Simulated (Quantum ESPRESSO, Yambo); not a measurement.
# CsI (Pm-3m): G0W0 with Yambo, start to end, part 2 of 3

Wanted: ground state, empty states, screening and self-energy for CsI (Pm-3m).

Quantum ESPRESSO 7.5 and Yambo 5.3.0; PBE and many-body steps on it, plane waves. Known limits of the many-body steps: not at the basis limit; no spin-orbit coupling.

So far. Step 2 (Ground state): The gap is indirect, with the least direct gap 0.09 eV higher. Step 3 (Bands along the symmetry lines): The gap is 3.887 eV, as in the run before at this level.

### 4. Empty states on the mesh, 4×4×4 mesh, 179 bands

Level of this step: DFT, PBE, plane waves, norm-conserving pseudopotentials (Quantum ESPRESSO).

The sums over transitions need many empty states on a uniform mesh; this step solves for them.

Input file pw.in:

```
&control
  calculation = 'nscf'
  prefix = 'x'
  outdir = 'o'
  pseudo_dir = 'pseudo'
/
&system
  ibrav = 0
  nat = 2
  ntyp = 2
  ecutwfc = 76.0
  nbnd = 179
  force_symmorphic = .true.
/
&electrons
  conv_thr = 1e-9
  electron_maxstep = 80
  diago_full_acc = .true.
  diago_thr_init = 5e-6
/
ATOMIC_SPECIES
  Cs 132.91 Cs.upf
  I 126.9 I.upf
CELL_PARAMETERS angstrom
  4.5667000000 0.0000000000 0.0000000000
  0.0000000000 4.5667000000 0.0000000000
  0.0000000000 0.0000000000 4.5667000000
ATOMIC_POSITIONS crystal
  Cs 0.0000000000 0.0000000000 0.0000000000
  I 0.5000000000 0.5000000000 0.5000000000
K_POINTS automatic
  4 4 4 0 0 0
```

Started as:

```
> OMP_NUM_THREADS=1 mpirun -n 8 pw.x -nk 4 -in pw.in > pw.out
```

Output:

```text
[banner, memory and clock lines left out]
Program PWSCF v.7.5 starts

     Atomic positions and unit cell read from directory:
     o/x.save/

     Message from routine setup:
     using ibrav=0 with symmetry is DISCOURAGED, use correct ibrav instead

     bravais-lattice index     =            0
     lattice parameter (alat)  =       8.6298  a.u.
     unit-cell volume          =     642.6937 (a.u.)^3
     number of atoms/cell      =            2
     number of atomic types    =            2
     number of electrons       =        34.00
     number of Kohn-Sham states=          179
     kinetic-energy cutoff     =      76.0000  Ry
     charge density cutoff     =     304.0000  Ry
     Exchange-correlation= PBE
                           (   1   4   3   4   0   0   0)

     celldm(1)=   8.629812  celldm(2)=   0.000000  celldm(3)=   0.000000
     celldm(4)=   0.000000  celldm(5)=   0.000000  celldm(6)=   0.000000

     crystal axes: (cart. coord. in units of alat)
               a(1) = (   1.000000   0.000000   0.000000 )
               a(2) = (   0.000000   1.000000   0.000000 )
               a(3) = (   0.000000   0.000000   1.000000 )

     reciprocal axes: (cart. coord. in units 2 pi/alat)
               b(1) = (  1.000000  0.000000  0.000000 )
               b(2) = (  0.000000  1.000000  0.000000 )
               b(3) = (  0.000000  0.000000  1.000000 )
     Pseudo is Norm-conserving + core correction, Zval =  9.0
     Generated using ONCVPSP code by D. R. Hamann
     Using radial grid of 2414 points,  8 beta functions with:
     Pseudo is Norm-conserving + core correction, Zval = 25.0
     Generated using ONCVPSP code by D. R. Hamann
     Using radial grid of 1188 points,  8 beta functions with:
     Cs                9.00   132.91000     Cs( 1.00)
     I                25.00   126.90000     I ( 1.00)

     48 Sym. Ops., with inversion, found

   Cartesian axes

     site n.     atom                  positions (alat units)
         1        Cs     tau(   1) = (   0.0000000   0.0000000   0.0000000  )
         2        I      tau(   2) = (   0.5000000   0.5000000   0.5000000  )

     number of k points=    10
                       cart. coord. in units 2pi/alat
        k(    1) = (   0.0000000   0.0000000   0.0000000), wk =   0.0312500
        k(    2) = (   0.0000000   0.0000000   0.2500000), wk =   0.1875000
        k(    3) = (   0.0000000   0.0000000  -0.5000000), wk =   0.0937500
[...]
k(    9) = (   0.2500000  -0.5000000  -0.5000000), wk =   0.1875000
        k(   10) = (  -0.5000000  -0.5000000  -0.5000000), wk =   0.0312500

     Dense  grid:    57555 G-vectors     FFT dimensions: (  48,  48,  48)

     The potential is recalculated from file :
     o/x.save/charge-density

     Starting wfcs are   18 randomized atomic wfcs +  161 random wfcs

     Band Structure Calculation

     End of band structure calculation

          k = 0.0000 0.0000 0.0000 (  7123 PWs)   bands (ev):

  -169.0728-115.9300-115.9300-115.9300 -38.3161 -38.3161 -38.3161 -38.3024
   -38.3024 -15.8789  -6.1663  -2.5761  -2.5761  -2.5761   4.4149   4.4149
     4.4149   8.3877   8.7083   8.7083  12.2976  12.2976  12.2976  14.7735
    14.7735  15.9352  15.9352  15.9352  16.8540  16.8540  16.8540  18.3279
[...]
[... 11 further rows ...]
[...]
77.9227  77.9227  78.8770

          k = 0.0000 0.0000 0.2500 (  7156 PWs)   bands (ev):

  -169.0728-115.9301-115.9300-115.9300 -38.3222 -38.3222 -38.3143 -38.3130
[...]
[... 11 further rows ...]
[...]
76.9725  77.8527  77.8527

          k = 0.0000 0.0000-0.5000 (  7224 PWs)   bands (ev):

  -169.0729-115.9302-115.9301-115.9301 -38.3354 -38.3354 -38.3275 -38.3272
[...]
38.3749  38.5163  39.2153  39.4885  40.0051  40.0051  40.6672  40.6672
     [... 11 further rows ...]
    74.3773  75.7489  75.7489  76.5886  77.0785  77.6320  77.7685  78.9607
    78.9607  79.5011  79.7493

          k = 0.0000 0.2500 0.2500 (  7179 PWs)   bands (ev):

     [... further k-points ...]

     highest occupied, lowest unoccupied level (ev):     4.5003    8.3877

     XML data file, pseudopotentials, collected wavefunctions
```

Elapsed: 20 s, on 8 MPI ranks of Intel Xeon 6975P-C (Granite Rapids), shared host; peak memory 0.91 GiB.

Numbers from this step:

```
gap                                                           : 3.887 eV
k of the valence top                                          : 0, -0.5, -0.5
k of the conduction bottom                                    : 0, 0, 0
least direct gap                                              : 3.973 eV
k points computed                                             : 10
lowest point of the top converged band, above the valence top : 73.2487 eV
```

On this mesh the gap is 3.887 eV.

### 5. Conversion and set-up

This step: Yambo 5.3.0; conversion and set-up on PBE, plane waves, norm-conserving pseudopotentials.

The states are converted to the many-body program's format and the q mesh is built.

Started as:

```
> (cd o/x.save; p2y > p2y.log; mv SAVE ../..); yambo > setup.log
```

Output:

```text
 Yambo, version 5.3.0

 [02] CORE Variables Setup
 =========================

  [02.01] Unit cells
  ==================

  Cell kind             :  CUB
  Atoms in the cell     :  Cs  I
  number of Cs atoms    :  1
  number of I  atoms    :  1

  List of atomic masses
  Mass of Cs    :  132.9100
  Mass of I     :  126.9000

  List of atomic coordinates    : [cc]
  Cs1       :  0.000000  0.000000  0.000000  order 1
  I1       :  4.314906  4.314906  4.314906  order 2

  Alat factors          :  8.629812  8.629812  8.629812 [a.u.]
  Direct lattice volume :  642.6937 [a.u.]
  Direct lattice vectors:  A[ 1 ]  A[ 2 ]  A[ 3 ]
   A[ 1 ]:  1.000000  0.000000  0.000000  [iru]
   8.629812  0.000000  0.000000  [cc]
   A[ 2 ]:  0.000000  1.000000  0.000000  [iru]
   0.000000  8.629812  0.000000  [cc]
   A[ 3 ]:  0.000000  0.000000  1.000000  [iru]
   0.000000  0.000000  8.629812  [cc]

  Recip. lattice volume :  0.385954 [a.u.]
  Recip. lattice vectors:  B[ 1 ]  B[ 2 ]  B[ 3 ]
   B[ 1 ]:  1.000000  0.000000  0.000000  [iku]
   0.728079  0.000000  0.000000  [cc]
   B[ 2 ]:  0.000000  1.000000  0.000000  [iku]
   0.000000  0.728079  0.000000  [cc]
   B[ 3 ]:  0.000000  0.000000  1.000000  [iku]
   0.000000  0.000000  0.728079  [cc]

  [02.02] Symmetries
  ==================

  Inversion symmetry    : yes
  Spatial inversion     : yes
  Inversion index       :  25
  K-space Time-reversal : no
  Magnetic symmetries   : no
  Group table correct   : yes
  Symmetries units      :  [cc]

   [S  1]:  1.000000  0.000000  0.000000  0.000000  1.000000  0.000000  0.000000  0.000000  1.000000
   [S  2]: -1.000000  0.000000  0.000000  0.000000 -1.000000  0.000000  0.000000  0.000000  1.000000
   [S  3]: -1.000000  0.000000  0.000000  0.000000  1.000000  0.000000  0.000000  0.000000 -1.000000
[...]
[... 36 further rows ...]
   [S 47]:  0.000000  1.000000  0.000000  0.000000  0.000000 -1.000000  1.000000  0.000000  0.000000
   [S 48]:  0.000000 -1.000000  0.000000  0.000000  0.000000  1.000000  1.000000  0.000000  0.000000

  [02.03] Reciprocal space
  ========================

  nG shells         :   480
  nG charge         :   57555
  nG WFs            :   8816
  nC WFs            :   7224
  G-vecs. in first 48 shells:  [ Number ]
     1    7   19   27   33   57   81   93  123
    147   171   179   203   251   257   305   341   365
    389   437   461   485   515   587   619   691   739
[...]
1575  1647  1743
  ...
  Shell energy in first 48 shells:  [ mHa ]
[...]
8481.59      8746.63      9011.68      9276.73      9541.78      9806.83      10071.9      10602.0      10867.0
    11132.1      11397.1      11662.2      11927.2      12192.3      12722.4      12987.4      13252.5      13517.5
    13782.6      14047.6      14312.7
  ...

  [02.04] K-grid lattice
  ======================

  Compatible Grid is   : 3D
[...]
BZ  K-points                                      :   64

  K/Q-points units:
  rlu = crystal or reduced units; cc = cartesian coordinates; iku = interal k-units

  K [ 1]         [rlu]:  0.000000  0.000000  0.000000
         WF components:   7123
  K [ 2]         [rlu]:  0.000000  0.000000  0.250000
         WF components:   7156
  K [ 3]         [rlu]:  0.000000  0.000000 -0.500000
         WF components:   7224
[...]
K [ 8]         [rlu]:  0.250000  0.250000 -0.500000
[...]
K [ 9]         [rlu]:  0.250000 -0.500000 -0.500000
         WF components:   7180
  K [10]         [rlu]: -0.500000 -0.500000 -0.500000
         WF components:   7208

  [02.05] Energies & Occupations
  ==============================

  [X] === General ===
  [X] Electronic Temperature                        :  0.000000  0.000000 [eV K]
  [X] Bosonic    Temperature                        :  0.000000  0.000000 [eV K]
  [X] Finite Temperature mode                       : no
  [X] El. density                                   :  0.35700E+24 [cm-3]
  [X] Fermi Level                                   :  4.500340 [eV]

  [X] === Gaps and Widths ===
  [X] Conduction Band Min                           :  3.887359 [eV]
  [X] Valence Band Max                              :  0.000000 [eV]
  [X] Filled Bands                                  :  17
  [X] Empty Bands                                   :   18  179
  [X] Direct Gap                                    :  3.972813 [eV]
  [X] Direct Gap localized at k                     :  1
  [X] Indirect Gap                                  :  3.887359 [eV]
  [X] Indirect Gap between kpts                     :   6   1
  [X] Last valence band width                       :  1.295029 [eV]
  [X] 1st conduction band width                     :  3.311567 [eV]

  E @ K [ 1]:  [eV]
  -173.5731 -120.4303 -120.4303 -120.4303  -42.8164  -42.8164  -42.8164  -42.8027
  -42.80275 -20.37926 -10.66662  -7.07644  -7.07644  -7.07644  -0.08545  -0.08545
   -0.08545   3.88736   4.20799   4.20799   7.79727   7.79727   7.79727  10.27317
[...]
occ @ K [ 1]
[...]
E @ K [ 2]:  [eV]
[...]
occ @ K [ 2]
[...]
E @ K [ 3]:  [eV]
[...]
occ @ K [ 3]
[...]
E @ K [ 8]:  [eV]
[...]
occ @ K [ 8]
[...]
E @ K [ 9]:  [eV]
[...]
occ @ K [ 9]
[...]
E @ K [10]:  [eV]
[...]
occ @ K [10]
[...]
0.000000  0.000000  0.000000  0.000000  0.000000  0.000000  0.000000  0.000000
   0.000000  0.000000  0.000000  0.000000  0.000000  0.000000  0.000000  0.000000

 [03] Transferred momenta grid and indexing
 ==========================================

 IBZ Q-points                                      :  10
 BZ  Q-points                                      :   64

 K/Q-points units:
 rlu = crystal or reduced units; cc = cartesian coordinates; iku = interal k-units

 Q [ 1]         [rlu]:  0.000000  0.000000  0.000000
 Q [ 2]         [rlu]:  0.000000  0.000000  0.250000
 Q [ 3]         [rlu]:  0.000000  0.000000 -0.500000
[...]
Q [ 8]         [rlu]:  0.250000  0.250000 -0.500000
 Q [ 9]         [rlu]:  0.250000 -0.500000 -0.500000
 Q [10]         [rlu]: -0.500000 -0.500000 -0.500000

  [03.01] X indexes
  =================

   [03.01.01] Sigma indexes
   ========================

 [06] Game Over & Game summary
```

(Continued in part 3 of 3.)

[Paths, hosts, dates, memory and timing lines, banners, echoed tables and standing remarks are left out of the program output.]

[Logs are printed without paths, hosts, clocks, repeated set-up lines and the standing remarks that a program may print on its own settings, such as how far it seeks lower states.]

[Runs of the session that timed out or met a known fault of the program may be left out.]

[Hosts, paths, dates, database ids (printed as entryN), source tags and the programs' standing remarks are cut or masked in the printed files.]
